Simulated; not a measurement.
## AlP (F-43m): the host for defect calculations

Aim: the runs on the perfect crystal AlP (F-43m) that a defect calculation needs first.

Method: plane-wave PAW DFT, PBE; relaxation of the host's cell and atoms, in the first sound run; inputs show where later runs differ.

Report form: the programs' logs are mostly left out.

The structure was built from a prototype and need not be the compound's stable phase.

### Step 1. The starting structure

It takes space group F-43m (No. 216, cubic). Conventional cell: a = 5.463 Å, b = 5.463 Å, c = 5.463 Å, α = 90.00°, β = 90.00°, γ = 90.00°. Al has 4 P at 2.37 Å nearest. Nearest to P lie 4 Al at 2.37 Å. Farther neighbours are not listed.

### Step 2. Host cell relaxation

Cell and atoms are relaxed together, until forces and stress fall under their thresholds.

cell/input.yaml

```yaml
crystal:
  lattice:
    - [0.0, 2.7315, 2.7315]
    - [2.7315, 0.0, 2.7315]
    - [2.7315, 2.7315, 0.0]
  atoms:
    - { symbol: Al, position: [0.0, 0.0, 0.0] }
    - { symbol: P, position: [0.25, 0.25, 0.25] }
basis:
  ecutwfc: 420
  xc_grid: 2
hamiltonian:
  xc: pbe
kpoints:
  mp_grid: { grid: [9, 9, 9] }
scf:
  occupations: { method: fixed }
  max_iter: 100
relax:
  f_tol: 0.005
  max_steps: 60
  cell: {}
output:
  forces: true
  stress: true
checkpoint:
  write: "../cell.run"
  compress: false
  write_wavefunctions: false
  write_every: 100000
```

Launch:

```sh
> dft run input.yaml --threads 4 --pin off --max-ram 9420MiB --backend cpu --events-out ev --progress --plain --runs-dir out
```

Run time: 1.5 s. Hardware: 4 threads of Arm Neoverse V1, shared host; peak memory 0.3 GiB; 4.8 s of CPU time.

Step by step:

| step | energy less that of the first step (eV) | largest force component (eV/Å) | pressure (GPa) | volume (Å³) |
| --- | --- | --- | --- | --- |
| 1 | 0.0000 | 0.0000 | 2.13 | 40.76 |
| 2 | -0.0060 | 0.0000 | 0.53 | 41.50 |
| 3 | -0.0063 | 0.0000 | 0.02 | 41.75 |
| 4* | -0.0066 | 0.0000 | 0.03 | 41.75 |

Relaxation steps marked * repeat the geometry before them on a plane-wave basis chosen anew for their cell, so energy and pressure can jump there.

The run keeps the 24 symmetry operations that it works with, so distortions that break them were not tested.

| conventional cell, symmetrised | before | after | change |
| --- | --- | --- | --- |
| a (Å) | 5.463 | 5.507 | +0.8 % |
| b (Å) | 5.463 | 5.507 | +0.8 % |
| c (Å) | 5.463 | 5.507 | +0.8 % |
| volume (Å³/atom) | 20.38 | 20.88 | +2.4 % |

Final coordinates:

```xyz
2
Lattice="0.0000 2.7535 2.7535 2.7535 0.0000 2.7535 2.7535 2.7535 0.0000" Properties=species:S:1:pos:R:3 pbc="T T T"
Al    0.0000    0.0000    0.0000
P     1.3768    1.3768    1.3768
```

Numbers from this step:

```yaml
pressure: 0.02981 GPa
```

The relaxation ends with a pressure of 0.03 GPa.

### Step 3. Dielectric tensors of the host

The response to a uniform electric field gives the electronic dielectric tensor.

This step: plane-wave PAW DFPT, PBE; dielectric tensors, Born charges and zone-centre modes of the host.

eps/input.yaml

```yaml
crystal:
  lattice:
    - [0.0, 2.7535295699, 2.7535295699]
    - [2.7535295699, 0.0, 2.7535295699]
    - [2.7535295699, 2.7535295699, 0.0]
  atoms:
    - { symbol: Al, position: [0.0, 0.0, 0.0] }
    - { symbol: P, position: [0.25, 0.25, 0.25] }
basis:
  ecutwfc: 420
hamiltonian:
  xc: pbe
kpoints:
  mp_grid: { grid: [8, 8, 8] }
scf:
  occupations: { method: fixed }
  max_iter: 100
phonons:
  method: dfpt
  dielectric: true
  rigid_motions: translations
```

The job ended after 7.8 s (4 threads; peak memory 0.42 GiB; 29 s of CPU time).

Electronic dielectric tensor:

```
8.12 0.00 0.00
0.00 8.12 0.00
0.00 0.00 8.12
```

Static dielectric tensor:

```
10.38  0.00  0.00
 0.00 10.38  0.00
 0.00  0.00 10.38
```

The electronic dielectric tensor is isotropic, 8.12. The static dielectric tensor is isotropic, 10.38.

### Step 4. Primitive cell on a dense mesh

A dense mesh gives the host's converged energy, against which the supercell's sampling is tested.

This step: plane-wave PAW DFT, PBE; single point of the host's primitive cell on a dense mesh.

dense/input.yaml

```yaml
crystal:
  lattice:
    - [0.0, 2.7535295699, 2.7535295699]
    - [2.7535295699, 0.0, 2.7535295699]
    - [2.7535295699, 2.7535295699, 0.0]
  atoms:
    - { symbol: Al, position: [0.0, 0.0, 0.0] }
    - { symbol: P, position: [0.25, 0.25, 0.25] }
basis:
  ecutwfc: 420
  xc_grid: 2
hamiltonian:
  xc: pbe
kpoints:
  mp_grid: { grid: [9, 9, 9] }
scf:
  occupations: { method: fermi_dirac, width: 0.01 }
  max_iter: 80
```

Elapsed: 0.45 s, on 4 threads; peak memory 0.28 GiB.

### Step 5. Self-consistent run

This step: plane-wave PAW DFT, PBE; single point of the defect-free supercell, a test of its k-points.

System of this step: AlP (F-43m). The cell holds 64 atoms: 32 Al and 32 P. Its edges and angles: a = 11.014 Å, b = 11.014 Å, c = 11.014 Å, α = 90.0°, β = 90.0°, γ = 90.0°.

pristine.sampling/input.yaml

```yaml
crystal:
  lattice:
    - [11.0141182796, 0.0, 0.0]
    - [0.0, 0.0, -11.0141182796]
    - [0.0, 11.0141182796, 0.0]
  atoms:
    - { symbol: Al, position: [0.0, 0.0, 0.0] }
    - { symbol: Al, position: [0.0, 0.25, 0.25] }
    - { symbol: Al, position: [0.25, 0.0, 0.25] }
    - { symbol: Al, position: [0.25, 0.25, 0.0] }
    - { symbol: P, position: [0.125, 0.125, 0.375] }
    - { symbol: P, position: [0.125, 0.375, 0.125] }
    - { symbol: P, position: [0.375, 0.125, 0.125] }
    - { symbol: P, position: [0.375, 0.375, 0.375] }
[... 52 atom lines left out ...]
    - { symbol: P, position: [0.625, 0.625, 0.875] }
    - { symbol: P, position: [0.625, 0.875, 0.625] }
    - { symbol: P, position: [0.875, 0.625, 0.625] }
    - { symbol: P, position: [0.875, 0.875, 0.875] }
basis:
  ecutwfc: 420
  xc_grid: 2
hamiltonian:
  xc: pbe
kpoints:
  mp_grid: { grid: [1, 1, 1] }
scf:
  occupations: { method: fermi_dirac, width: 0.01 }
  max_iter: 80
```

The job ended after 4 s (4 threads; peak memory 1 GiB).

Numbers from this step:

```yaml
energy_over_dense_mesh: 0.04986 eV/atom
```

### Step 6. Results

| Property | Result |
| --- | --- |
| primitive cell vectors, lengths | 3.894, 3.894, 3.894 Å |
| electronic dielectric constant | 8.12 |
| static dielectric constant | 10.38 |
| gap on the k-mesh of the response run (PBE) | 1.63 eV |
| energy an atom at the zone centre alone less that on the dense mesh | 0.050 eV |

Step 2: The cell grew by 2.4 % in volume. The k-mesh can miss the band edges, so this gap is an upper bound at this level. All at zero temperature.

[Logs are printed without paths, hosts, clocks, repeated set-up lines and the standing remarks that a program may print on its own settings, such as how far it seeks lower states.]

[Hosts, paths, dates, database ids (printed as entryN), source tags and the programs' standing remarks are cut or masked in the printed files.]

[Runs of the host that timed out are not shown.]

[For some hosts the program warned that the k-mesh of the response run may be too coarse for force constants and the static dielectric constant; such warnings are not always shown.]

[The program warned that the k-mesh of a response run behind this text may be too coarse: force constants, and the static dielectric constant and all else formed from them, are not shown converged.]
